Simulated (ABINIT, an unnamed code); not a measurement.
# Converging GW for KBr (Pm-3m) in ABINIT, part 2 of 2

Wanted: a converged G0W0 gap of KBr (Pm-3m), or an estimate of the limit.

ABINIT 10.8.3.22 (patched build); LDA and many-body steps on it, plane waves. Known limits of the many-body steps: not at the basis limit; no spin-orbit coupling; coarse k mesh.

So far. Step 3 (Screening, 2×2×2 mesh, 21 bands, screening to 62.6 eV): Local fields lower ε∞ by 14 %. On a Γ-centred mesh this coarse the value itself is usually too large, while a short band sum pulls it down. Step 4 (21 bands, 62.6 eV): The gap on the mesh goes from 3.47 eV to 5.79 eV, a correction of +2.32 eV.

### 6. 51 bands, 114.3 eV

This step: G0W0 on LDA, plane waves, norm-conserving pseudopotentials.

File run.abi:

```
acell 3*1.0 Angstrom
rprim 
  4.043499000000 0.000000000000 0.000000000000
  0.000000000000 4.043499000000 0.000000000000
  0.000000000000 0.000000000000 4.043499000000
ntypat 2
znucl 19 35
natom 2
typat 1 2
xred 
  0.000000000000 0.000000000000 0.000000000000
  0.500000000000 0.500000000000 0.500000000000
pp_dirpath "pseudos"
pseudos "K.upf, Br.upf"
ecut 32
ngkpt 2 2 2
nshiftk 1
shiftk 0 0 0
kptopt 1
chksymbreak 0
istwfk *1
occopt 1
irdwfk 1
optdriver 4
nband 51
gwcalctyp 0
ecutsigx 32
symsigma 1
nkptgw 2
kptgw 
  0.5000000000 0.5000000000 0.0000000000
  0.0000000000 0.0000000000 0.0000000000
bdgw 
  6 10
  6 11
ecuteps 4.2
irdscr 1
ppmodel 1
indata_prefix "in"
outdata_prefix "out"
tmpdata_prefix "tmp"
```

Run with:

```console
abinit run.abi > log
```

Numbers of over 12 decimals in the logs are rounded to 6 here.

The program printed:

```text
.Version 10.8.3.22 of ABINIT. v10.8.2 released Aug 2026.

 Symmetries : space group Pm -3 m (#221); Bravais cP (primitive cubic)
[... echo of the input left out ...]
== DATASET  1 ==================================================================
-   mpi_nproc: 1, omp_nthreads: -1 (-1 if OMP is not activated)

--- !DatasetInfo
iteration_state: {dtset: 1, }
dimensions: {natom: 2, nkpt: 4, mband: 51, nsppol: 1, nspinor: 1, nspden: 1, mpw: 3900, }
cutoff_energies: {ecut:  32.0, pawecutdg:  -1.0, }
electrons: {nelect:   1.60000000E+01, charge:   0.00000000E+00, occopt:   1.00000000E+00, tsmear:   1.00000000E-02, }

 SIGMA: Calculation of the GW corrections

 Based on a program developped by R.W. Godby, V. Olevano, G. Onida, and L. Reining.
 Incorporated in ABINIT by V. Olevano, G.-M. Rignanese, and M. Torrent.
.Using double precision arithmetic ; gwpc =  8

[... cell and pseudopotentials left out ...]
--------------------------------------------------------------------------------

 ==== K-mesh for the wavefunctions ====
 Number of points in the irreducible wedge :     4
[... list of points left out ...]
 Together with 48 symmetry operations and time-reversal symmetry
 yields     8 points in the full Brillouin Zone.

 ==== Q-mesh for screening function ====
 Number of points in the irreducible wedge :     4
[... list of points left out ...]
 Together with 48 symmetry operations and time-reversal symmetry
 yields     8 points in the full Brillouin Zone.

 vcoul_init : cutoff-mode = AUXILIARY_FUNCTION
 q-points for optical limit:   1
     1)      0.000010    0.000020    0.000030
 setmesh: FFT mesh size selected  =    40x   40x   40
          total number of points  =        64000

 Number of electrons calculated from density =   16.0000; Expected =   16.0000
[...]
number of omega for Sigma on real axis              0
 max omega for Sigma on real axis  [eV]           0.00
 zcut for avoiding poles [eV]                     0.10

 EPSILON^-1 parameters (SCR file):
 dimension of the eps^-1 matrix on file            179
 dimension of the eps^-1 matrix used               179
 number of plane-waves for wavefunctions          3887
 number of bands                                    51
 number of q-points in IBZ                           4
 number of frequencies                               2
 number of real frequencies                          1
 number of imag frequencies                          1

 matrix elements of self-energy operator (all in [eV])

 Perturbative Calculation

--- !SelfEnergy_ee
iteration_state: {dtset: 1, }
kpoint     : [   0.500,    0.500,    0.000, ]
spin       : 1
KS_gap     :    4.912
QP_gap     :    7.342
Delta_QP_KS:    2.430
data: !SigmaeeData |
     Band     E0 <VxcDFT>   SigX SigC(E0)      Z dSigC/dE  Sig(E)    E-E0       E
        6  -0.485 -11.786 -15.596   2.367   0.804  -0.243 -12.947  -1.161  -1.646
        7  -0.485 -11.786 -15.596   2.367   0.804  -0.243 -12.947  -1.161  -1.646
        8   0.934 -12.877 -16.623   2.462   0.807  -0.238 -13.913  -1.036  -0.102
[...]
--- !SelfEnergy_ee
iteration_state: {dtset: 1, }
kpoint     : [   0.000,    0.000,    0.000, ]
spin       : 1
KS_gap     :    3.741
QP_gap     :    6.083
Delta_QP_KS:    2.341
data: !SigmaeeData |
     Band     E0 <VxcDFT>   SigX SigC(E0)      Z dSigC/dE  Sig(E)    E-E0       E
[...]
10   6.528  -8.328  -3.363  -3.029   0.847  -0.181  -6.689   1.639   8.167
       11   6.528  -8.328  -3.363  -3.029   0.847  -0.181  -6.689   1.639   8.167

== END DATASET(S) ==============================================================
================================================================================

 -outvars: echo values of variables after computation  --------
           etotal      0.0000000000E+00
            nband          51
             nkpt           4
          spgroup         221
 [... the other variables as echoed above ...]

 Calculation completed.
```

Numbers from this step:

| Property | Result |
| --- | --- |
| G0W0 gap on the points computed | 5.784 eV |
| starting gap on the mesh | 3.473 eV |
| k of the valence top | 0.5, 0.5, 0 |
| k of the conduction bottom | 0, 0, 0 |
| Z at the valence top | 0.807 |
| Z at the conduction bottom | 0.846 |
| least direct G0W0 gap on the computed points | 6.082 eV |

Against G0W0 in ABINIT (2×2×2 mesh, 21 bands, screening to 62.6 eV, Godby-Needs plasmon pole), the gap moves by −0.009 eV.

### 7. Screening, 2×2×2 mesh, 115 bands, screening to 176.9 eV

This step: RPA screening on LDA, plane waves, norm-conserving pseudopotentials.

run.abi: that of step 6 with these lines changed.

```diff
@@ -23,17 +23,8 @@
 irdwfk 1
-optdriver 4
-nband 51
-gwcalctyp 0
-ecutsigx 32
-symsigma 1
-nkptgw 2
-kptgw 
-  0.5000000000 0.5000000000 0.0000000000
-  0.0000000000 0.0000000000 0.0000000000
-bdgw 
-  6 10
-  6 11
-ecuteps 4.2
-irdscr 1
-ppmodel 1
+optdriver 3
+nband 115
+ecuteps 6.5
+inclvkb 2
+awtr 1
+symchi 1
 indata_prefix "in"
```

Run with:

```console
abinit run.abi > log
```

The program printed:

```text
.Version 10.8.3.22 of ABINIT. v10.8.2 released Aug 2026.

 Symmetries : space group Pm -3 m (#221); Bravais cP (primitive cubic)
[... echo of the input left out ...]
== DATASET  1 ==================================================================
-   mpi_nproc: 1, omp_nthreads: -1 (-1 if OMP is not activated)

--- !DatasetInfo
iteration_state: {dtset: 1, }
dimensions: {natom: 2, nkpt: 4, mband: 115, nsppol: 1, nspinor: 1, nspden: 1, mpw: 3900, }
cutoff_energies: {ecut:  32.0, pawecutdg:  -1.0, }
[...]
--------------------------------------------------------------------------------
[... chi0 elements left out ...]
 For q-point:  0.000010 0.000020 0.000030
  dielectric constant =   3.6084
  dielectric constant without local fields =   4.2555

  Average fulfillment of the sum rule on Im[epsilon] for q-point    1 :     76.78  [%]
[... wings left out ...]
  q-point number  2        q = ( 0.500000, 0.000000, 0.000000) [r.l.u.]
--------------------------------------------------------------------------------
[... chi0 elements left out ...]
  Average fulfillment of the sum rule on Im[epsilon] for q-point    2 :     81.68  [%]

 [... 2 further q-points ...]
```

This step gave:

```
ε∞ with local fields, on this mesh, along the program's q direction : 3.608
the same without local fields                                       : 4.255
plasma frequency                                                    : 18.27 eV
plane waves in the screening matrix                                 : 365
```

### 8. 115 bands, 176.9 eV

This step: G0W0 on LDA, plane waves, norm-conserving pseudopotentials.

run.abi: that of step 7 with these lines changed.

```diff
@@ -23,8 +23,17 @@
 irdwfk 1
-optdriver 3
+optdriver 4
 nband 115
+gwcalctyp 0
+ecutsigx 32
+symsigma 1
+nkptgw 2
+kptgw 
+  0.5000000000 0.5000000000 0.0000000000
+  0.0000000000 0.0000000000 0.0000000000
+bdgw 
+  6 10
+  6 11
 ecuteps 6.5
-inclvkb 2
-awtr 1
-symchi 1
+irdscr 1
+ppmodel 1
 indata_prefix "in"
```

Run with:

```console
abinit run.abi > log
```

The program printed:

```text
.Version 10.8.3.22 of ABINIT. v10.8.2 released Aug 2026.

 Symmetries : space group Pm -3 m (#221); Bravais cP (primitive cubic)
[... echo of the input left out ...]
== DATASET  1 ==================================================================
-   mpi_nproc: 1, omp_nthreads: -1 (-1 if OMP is not activated)

--- !DatasetInfo
iteration_state: {dtset: 1, }
dimensions: {natom: 2, nkpt: 4, mband: 115, nsppol: 1, nspinor: 1, nspden: 1, mpw: 3900, }
cutoff_energies: {ecut:  32.0, pawecutdg:  -1.0, }
[...]
Band     E0 <VxcDFT>   SigX SigC(E0)      Z dSigC/dE  Sig(E)    E-E0       E
[...]
10   6.528  -8.328  -3.363  -3.272   0.844  -0.185  -6.900   1.428   7.956
       11   6.528  -8.328  -3.363  -3.272   0.844  -0.185  -6.900   1.428   7.956

== END DATASET(S) ==============================================================
================================================================================

 -outvars: echo values of variables after computation  --------
           etotal      0.0000000000E+00
            nband         115
             nkpt           4
          spgroup         221
 [... the other variables as echoed above ...]

 Calculation completed.
```

This step gave:

```
G0W0 gap on the points computed              : 5.96 eV
starting gap on the mesh                     : 3.473 eV
k of the valence top                         : 0.5, 0.5, 0
k of the conduction bottom                   : 0, 0, 0
least direct G0W0 gap on the computed points : 6.244 eV
```

Against G0W0 in ABINIT (2×2×2 mesh, 51 bands, screening to 114.3 eV, Godby-Needs plasmon pole), the gap moves by +0.176 eV.

### 9. Side by side

| run | mesh | bands | screening cutoff (eV) | DFT gap (eV) | gap on the mesh (eV) | direct (eV) | ε∞ used |
| --- | --- | --- | --- | --- | --- | --- | --- |
| 21 bands, 62.6 eV | 2×2×2 | 21 | 62.6 | 3.473 | 5.793 | 6.108 | 3.60 |
| 51 bands, 114.3 eV | 2×2×2 | 51 | 114.3 | 3.473 | 5.784 | 6.082 | 3.60 |
| 115 bands, 176.9 eV | 2×2×2 | 115 | 176.9 | 3.473 | 5.960 | 6.244 | 3.61 |

### 10. Results

```yaml
21_bands_62p6_ev: 5.793 eV
51_bands_114p3_ev: 5.784 eV
115_bands_176p9_ev: 5.960 eV
known_limits: not at the basis limit; no spin-orbit coupling; coarse k mesh
```

In words: From the first rung to the last the gap moves by +0.17 eV. The gap turns back along the series, so no limit is drawn from it. In the G0W0 runs levels were corrected at 2 k points alone, so a gap called «on the mesh» is the least over those, and an edge elsewhere would be missed. The 2×2×2 mesh is coarse for this cell, which bears on the long-range parts of exchange and screening. The many-body steps are scalar-relativistic: spin-orbit coupling is not in them.

[Paths, hosts, dates, memory and timing lines, banners, echoed tables and standing remarks are left out of the program output.]

[Logs are printed without paths, hosts, clocks, repeated set-up lines and the standing remarks that a program may print on its own settings, such as how far it seeks lower states.]

[Runs of the session that timed out or met a known fault of the program may be left out.]

[Hosts, paths, dates, database ids (printed as entryN), source tags and the programs' standing remarks are cut or masked in the printed files.]

[G0W0 gaps are taken among the corrected bands and points alone; a level outside them can change the order at an edge.]

[Where the unnamed code stands beside ABINIT at settings called matched, ABINIT's density can come from a denser mesh and the files from another edition; pairs whose starting gaps differed by over 0.03 eV were left out, so agreement reads better than it is.]
